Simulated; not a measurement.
# G0W0 on several functionals: MgO (Fm-3m), part 2 of 2

Aim: G0W0 for MgO (Fm-3m) on several starting functionals, at one mesh, band count and screening cutoff.

G0W0 on several functionals, plane waves, PAW. Known limits of the many-body steps: not at the basis limit.

So far. Step 4 (G0W0 on PBE): Against the run with 8×8×8 mesh, 41 empty bands, screening to 100 eV, PAW set soft_1 files on LDA, the gap moves by −0.02 eV, while the start moved by +0.08 eV. Step 5 (G0W0 on r2SCAN): Against the run with 8×8×8 mesh, 41 empty bands, screening to 100 eV, PAW set soft_1 files on PBE, the gap moves by +0.49 eV, while the start moved by +0.90 eV.

In doubt: masses and optical values from hybrid runs of this build are listed as unsure (steps 6, 7, 8), which bears on the screening that GW takes from such a start.

### 6. G0W0 on HSE06

This step: G0W0 on HSE06, plane waves, PAW; PAW set soft_1.

File input.yaml:

```yaml
crystal:
  lattice:
    - [0.0, 2.0970013927, 2.0970013927]
    - [2.0970013927, 0.0, 2.0970013927]
    - [2.0970013927, 2.0970013927, 0.0]
  atoms:
    - { symbol: Mg, position: [0.0, 0.0, 0.0] }
    - { symbol: O, position: [0.5, 0.5, 0.5] }
kpoints:
  mp_grid: { grid: [8, 8, 8] }
hamiltonian:
  xc: hse06
  pseudopotentials: { kind: paw, paw: { folder: soft_1 } }
scf:
  occupations: { method: fixed }
gw:
  n_empty_bands: 41
  ecut_chi: 100
  qp_bands: [v2, c2]
  qp_kpoints: band_edges
  screening: { model: contour_deformation }
```

Command:

```
$ dft run input.yaml --threads 2 --pin off --max-ram 73728MiB --backend cuda --events-out ev --progress --plain --runs-dir out --devices 1 --max-vram 13GiB
```

Numbers of over 12 decimals in the logs are rounded to 6 here.

The program printed:

```text
GPUs: using 1 of 1 available (devices: 1).
[...]
davidson cushion auto → on  (no smearing: the cushion is to keep the highest requested band from converging to the state above it; pin scf.eigensolver.cushion to override)
[...]
GPU FFT provider: cuFFT
GPU libraries: cuBLAS 13.8.2, cuFFT 12.4.0, cuSOLVER 12.3.4
Crystal: 2 atoms, lattice volume = 18.443 Å³
Basis set: ecut = 420 eV, 339 PW (Γ)
[...]
1     9     14.5074   -10.3196    -3.4377   -14.8371  0.8665    15.5922    15.5873  root
     1    10     23.0917    -3.9899    -4.3415    -9.1852  0.8608    23.9505    23.9454  root
[...]
28     7      3.7742   -24.0428     4.1166   -19.1745  0.8146     3.0179     3.0226  root
    28     8      5.0463   -24.8483     4.0349   -20.1987  0.8188     4.4289     4.4316  root
    28     9     20.7229    -7.4939    -4.1591   -12.8415  0.8494    21.9207    21.9115  root
    28    10     20.7229    -7.4939    -4.1591   -12.8415  0.8494    21.9207    21.9115  root
[key lines of the parts left out:]
Free energy (F): -2494.347510 eV
Fermi energy:    6.956878 eV
```

Run time: 21 s. Hardware: 1 × NVIDIA H100 80GB HBM3 (shared by 6 runs) with 2 threads of AMD EPYC 7R13 (Zen 3), shared host; peak memory 1.2 GiB.

Numbers from this step:

```
bands summed                                 : 49
RPA ε∞ on this mesh (eigenvalues)            : 2.631, 2.631, 2.631
plane waves in the screening matrix          : 51
G0W0 gap on the mesh                         : 7.980 eV
k of the valence top                         : 0, 0, 0
k of the conduction bottom                   : 0, 0, 0
starting gap on the mesh                     : 6.624 eV
least direct G0W0 gap on the computed points : 7.980 eV
```

Against the run with 8×8×8 mesh, 41 empty bands, screening to 100 eV, PAW set soft_1 files on r2SCAN, the gap moves by +0.35 eV, while the start moved by +0.85 eV.

### 7. G0W0 on PBE0

This step: G0W0 on PBE0, plane waves, PAW; PAW set soft_1.

input.yaml: that of step 6 with these lines changed.

```diff
@@ -11,3 +11,3 @@
 hamiltonian:
-  xc: hse06
+  xc: pbe0
   pseudopotentials: { kind: paw, paw: { folder: soft_1 } }
```

The program printed:

```text
GPUs: using 1 of 1 available (devices: 1).
[...]
GPU FFT provider: cuFFT
GPU libraries: cuBLAS 13.8.2, cuFFT 12.4.0, cuSOLVER 12.3.4
Crystal: 2 atoms, lattice volume = 18.443 Å³
Basis set: ecut = 420 eV, 339 PW (Γ)
Bands: 12, of which v1, the nominal top of the filled ones, is band 8 counted from 1 (7 counted from 0)
Symmetry: 48 space group operations
[...]
k-points: 29 of 512
[...]
1     9     14.8675   -10.3082    -3.3515   -14.4736  0.8727    15.6838    15.6813  root
     1    10     23.4716    -3.9844    -4.2167    -8.7991  0.8684    24.0716    24.0696  root
[...]
28     7      3.3567   -24.0453     3.9685   -19.5988  0.8240     2.8772     2.8788  root
    28     8      4.6382   -24.8559     3.8992   -20.6194  0.8274     4.3002     4.3009  root
    28     9     21.1030    -7.4921    -4.0338   -12.4602  0.8572    22.0422    22.0372  root
    28    10     21.1030    -7.4921    -4.0338   -12.4602  0.8572    22.0422    22.0372  root
[key lines of the parts left out:]
Free energy (F): -2494.600439 eV
Fermi energy:    6.565341 eV
```

Elapsed: 16 s, on 1 × NVIDIA H100 80GB HBM3 (shared by 6 runs) with 2 threads; peak memory 1.2 GiB.

Numbers from this step:

- bands summed: 49
- RPA ε∞ on this mesh (eigenvalues): 2.546, 2.546, 2.546
- plane waves in the screening matrix: 51
- G0W0 gap on the mesh: 8.186 eV
- k of the valence top: 0, 0, 0
- k of the conduction bottom: 0, 0, 0
- starting gap on the mesh: 7.365 eV
- least direct G0W0 gap on the computed points: 8.186 eV

Against the run with 8×8×8 mesh, 41 empty bands, screening to 100 eV, PAW set soft_1 files on HSE06, the gap moves by +0.21 eV, while the start moved by +0.74 eV.

### 8. G0W0 on Hartree-Fock

This step: G0W0 on Hartree-Fock, plane waves, PAW; PAW set soft_1.

input.yaml: that of step 7 with these lines changed.

```diff
@@ -11,3 +11,3 @@
 hamiltonian:
-  xc: pbe0
+  xc: hf
   pseudopotentials: { kind: paw, paw: { folder: soft_1 } }
```

The program printed:

```text
GPUs: using 1 of 1 available (devices: 1).
[...]
GPU FFT provider: cuFFT
GPU libraries: cuBLAS 13.8.2, cuFFT 12.4.0, cuSOLVER 12.3.4
Crystal: 2 atoms, lattice volume = 18.443 Å³
Basis set: ecut = 420 eV, 339 PW (Γ)
Bands: 12, of which v1, the nominal top of the filled ones, is band 8 counted from 1 (7 counted from 0)
Symmetry: 48 space group operations
[...]
k-points: 29 of 512
[...]
1     9     19.4936    -8.9491    -2.6346    -8.9575  0.9247    16.8770    16.8674  root
     1    10     28.3533    -3.6864    -3.0289    -3.6890  0.9253    25.3428    25.3269  root
[...]
28     7     -0.9353   -24.4881     2.7640   -24.4857  0.8964     1.8089     1.8263  root
    28     8      0.5208   -25.1445     2.7600   -25.1409  0.8975     3.2610     3.2773  root
    28     9     26.1892    -6.4478    -2.8699    -6.4494  0.9186    23.3354    23.3209  root
    28    10     26.1892    -6.4478    -2.8699    -6.4494  0.9186    23.3354    23.3209  root
[key lines of the parts left out:]
Free energy (F): -2476.554229 eV
Fermi energy:    2.731788 eV
```

The job ended after 24 s (1 × NVIDIA H100 80GB HBM3 (shared by 6 runs) with 2 threads; peak memory 1.3 GiB; 31 s of CPU time).

Numbers from this step:

```
bands summed                                 : 49
RPA ε∞ on this mesh (eigenvalues)            : 1.855, 1.855, 1.855
plane waves in the screening matrix          : 51
G0W0 gap on the mesh                         : 10.40 eV
k of the valence top                         : 0, 0, 0
k of the conduction bottom                   : 0, 0, 0
starting gap on the mesh                     : 15.80 eV
least direct G0W0 gap on the computed points : 10.40 eV
```

Against the run with 8×8×8 mesh, 41 empty bands, screening to 100 eV, PAW set soft_1 files on PBE0, the gap moves by +2.22 eV, while the start moved by +8.44 eV.

### 9. The starts together

All on the 8×8×8 mesh with 41 empty bands and screening to 100 eV. Times are wall times on 1 × NVIDIA H100 80GB HBM3 (shared by 6 runs) with 2 threads of AMD EPYC 7R13 (Zen 3), shared host, good to a factor of about two.

```
       start  starting gap (eV)  shift (eV)  G0W0 gap (eV)  RPA ε∞ (harmonic mean)  Z (valence, conduction)   time
      PBEsol               4.77       +2.38           7.15                    3.09               0.79, 0.85  9.4 s
         LDA               4.79       +2.37           7.16                    3.11               0.79, 0.85   13 s
         PBE               4.87       +2.26           7.13                    3.03               0.80, 0.85  9.1 s
      r2SCAN               5.78       +1.85           7.63                    2.76               0.81, 0.86   11 s
       HSE06               6.62       +1.36           7.98                    2.63               0.82, 0.87   21 s
        PBE0               7.36       +0.82           8.19                    2.55               0.83, 0.88   16 s
Hartree-Fock              15.80       −5.40          10.40                    1.85               0.90, 0.93   24 s
```

How the two edges are built up, in eV (the quasiparticle level is the starting level plus Σx plus Σc less Vxc):

```
   run               edge  start      Σx     Σc     Vxc     Z     QP
PBEsol        valence top   8.09  -26.39   4.40  -20.84  0.79   6.94
PBEsol  conduction bottom  12.86  -10.25  -3.64  -15.12  0.85  14.09
   LDA        valence top   7.84  -26.41   4.36  -21.09  0.79   6.88
   LDA  conduction bottom  12.63  -10.40  -3.68  -15.48  0.85  14.03
   PBE        valence top   8.22  -26.47   4.39  -20.96  0.80   7.09
   PBE  conduction bottom  13.09  -10.15  -3.61  -14.90  0.85  14.22
r2SCAN        valence top   7.80  -26.51   4.17  -21.44  0.81   6.91
r2SCAN  conduction bottom  13.58   -9.73  -3.53  -14.22  0.86  14.53
```

### 10. What came out

```json
{
  "G0W0@PBEsol": "7.15 eV (start 4.77 eV)",
  "G0W0@LDA": "7.16 eV (start 4.79 eV)",
  "G0W0@PBE": "7.13 eV (start 4.87 eV)",
  "G0W0@r2SCAN": "7.63 eV (start 5.78 eV)",
  "G0W0@HSE06": "7.98 eV (start 6.62 eV)",
  "G0W0@PBE0": "8.19 eV (start 7.36 eV)",
  "G0W0@Hartree-Fock": "10.40 eV (start 15.80 eV)",
  "known limits": "not at the basis limit"
}
```

**Reading.** The starting gaps span 11.04 eV and the G0W0 gaps 3.27 eV. Between PBEsol and Hartree-Fock, 3.25 eV of the 11.04 eV survives, 29 %. The order is not kept throughout: PBE starts 0.08 eV above LDA and ends 0.02 eV below it, so orbitals matter beside the gap. Hartree-Fock screens less than PBEsol (ε∞ 1.85 against 3.09). Of the 3.25 eV by which its G0W0 gap is higher, the correlation part gives +2.61 eV, and exchange with the one-particle terms, which follow the orbitals, +0.64 eV. On Hartree-Fock the correction is negative: that start lies above its own G0W0 value. The smallest correction, +0.82 eV, is on PBE0, the start nearest to reproducing itself. Bands and cutoff are finite, so the gap is not at the basis limit. The miss can reach some tenths of an eV and take either sign; the mesh is an error of its own.

[Paths, hosts, dates, memory and timing lines, banners, echoed tables and standing remarks are left out of the program output.]

[Logs are printed without paths, hosts, clocks, repeated set-up lines and the standing remarks that a program may print on its own settings, such as how far it seeks lower states.]

[Runs of the session that timed out or met a known fault of the program may be left out.]

[Cells called generated may have been cut or substituted from an entry of the Crystallography Open Database or the Materials Project.]

[Hosts, paths, dates, database ids (printed as entryN), source tags and the programs' standing remarks are cut or masked in the printed files.]
